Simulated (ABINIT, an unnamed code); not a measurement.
Planning a run of ABINIT 10.8.3.22 (patched build) on K2S (Fm-3m). The input:

```
acell 3*1.0 Angstrom
rprim 
  -0.000000000000 3.695500000000 3.695500000000
  3.695500000000 -0.000000000000 3.695500000000
  3.695500000000 3.695500000000 -0.000000000000
ntypat 2
znucl 19 16
natom 3
typat 1 1 2
xred 
  0.250000000000 0.250000000000 0.250000000000
  0.750000000000 0.750000000000 0.750000000000
  0.000000000000 0.000000000000 0.000000000000
pp_dirpath "pseudos"
pseudos "K.upf, S.upf"
ecut 33
ngkpt 4 4 4
nshiftk 1
shiftk 0 0 0
kptopt 1
chksymbreak 0
iscf -2
irdden 1
istwfk *1
nband 84
nbdbuf 6
tolwfr 1e-09
nstep 60
prtvol 0
indata_prefix "in"
outdata_prefix "out"
tmpdata_prefix "tmp"
```

```sh
abinit run.abi > log
```

How long will it take on 1 MPI rank of Arm Neoverse V2, shared host, and how much memory?

It took 86 s; on shared hardware allow 43 s to 2.9 min. Peak host memory was 0.14 GiB.

[Paths, hosts, dates, memory and timing lines, banners, echoed tables and standing remarks are left out of the program output.]

[Logs are printed without paths, hosts, clocks, repeated set-up lines and the standing remarks that a program may print on its own settings, such as how far it seeks lower states.]

[Runs of the session that timed out or met a known fault of the program may be left out.]

[Hosts, paths, dates, database ids (printed as entryN), source tags and the programs' standing remarks are cut or masked in the printed files.]

[G0W0 gaps are taken among the corrected bands and points alone; a level outside them can change the order at an edge.]

[Where the unnamed code stands beside ABINIT at settings called matched, ABINIT's density can come from a denser mesh and the files from another edition; pairs whose starting gaps differed by over 0.03 eV were left out, so agreement reads better than it is.]
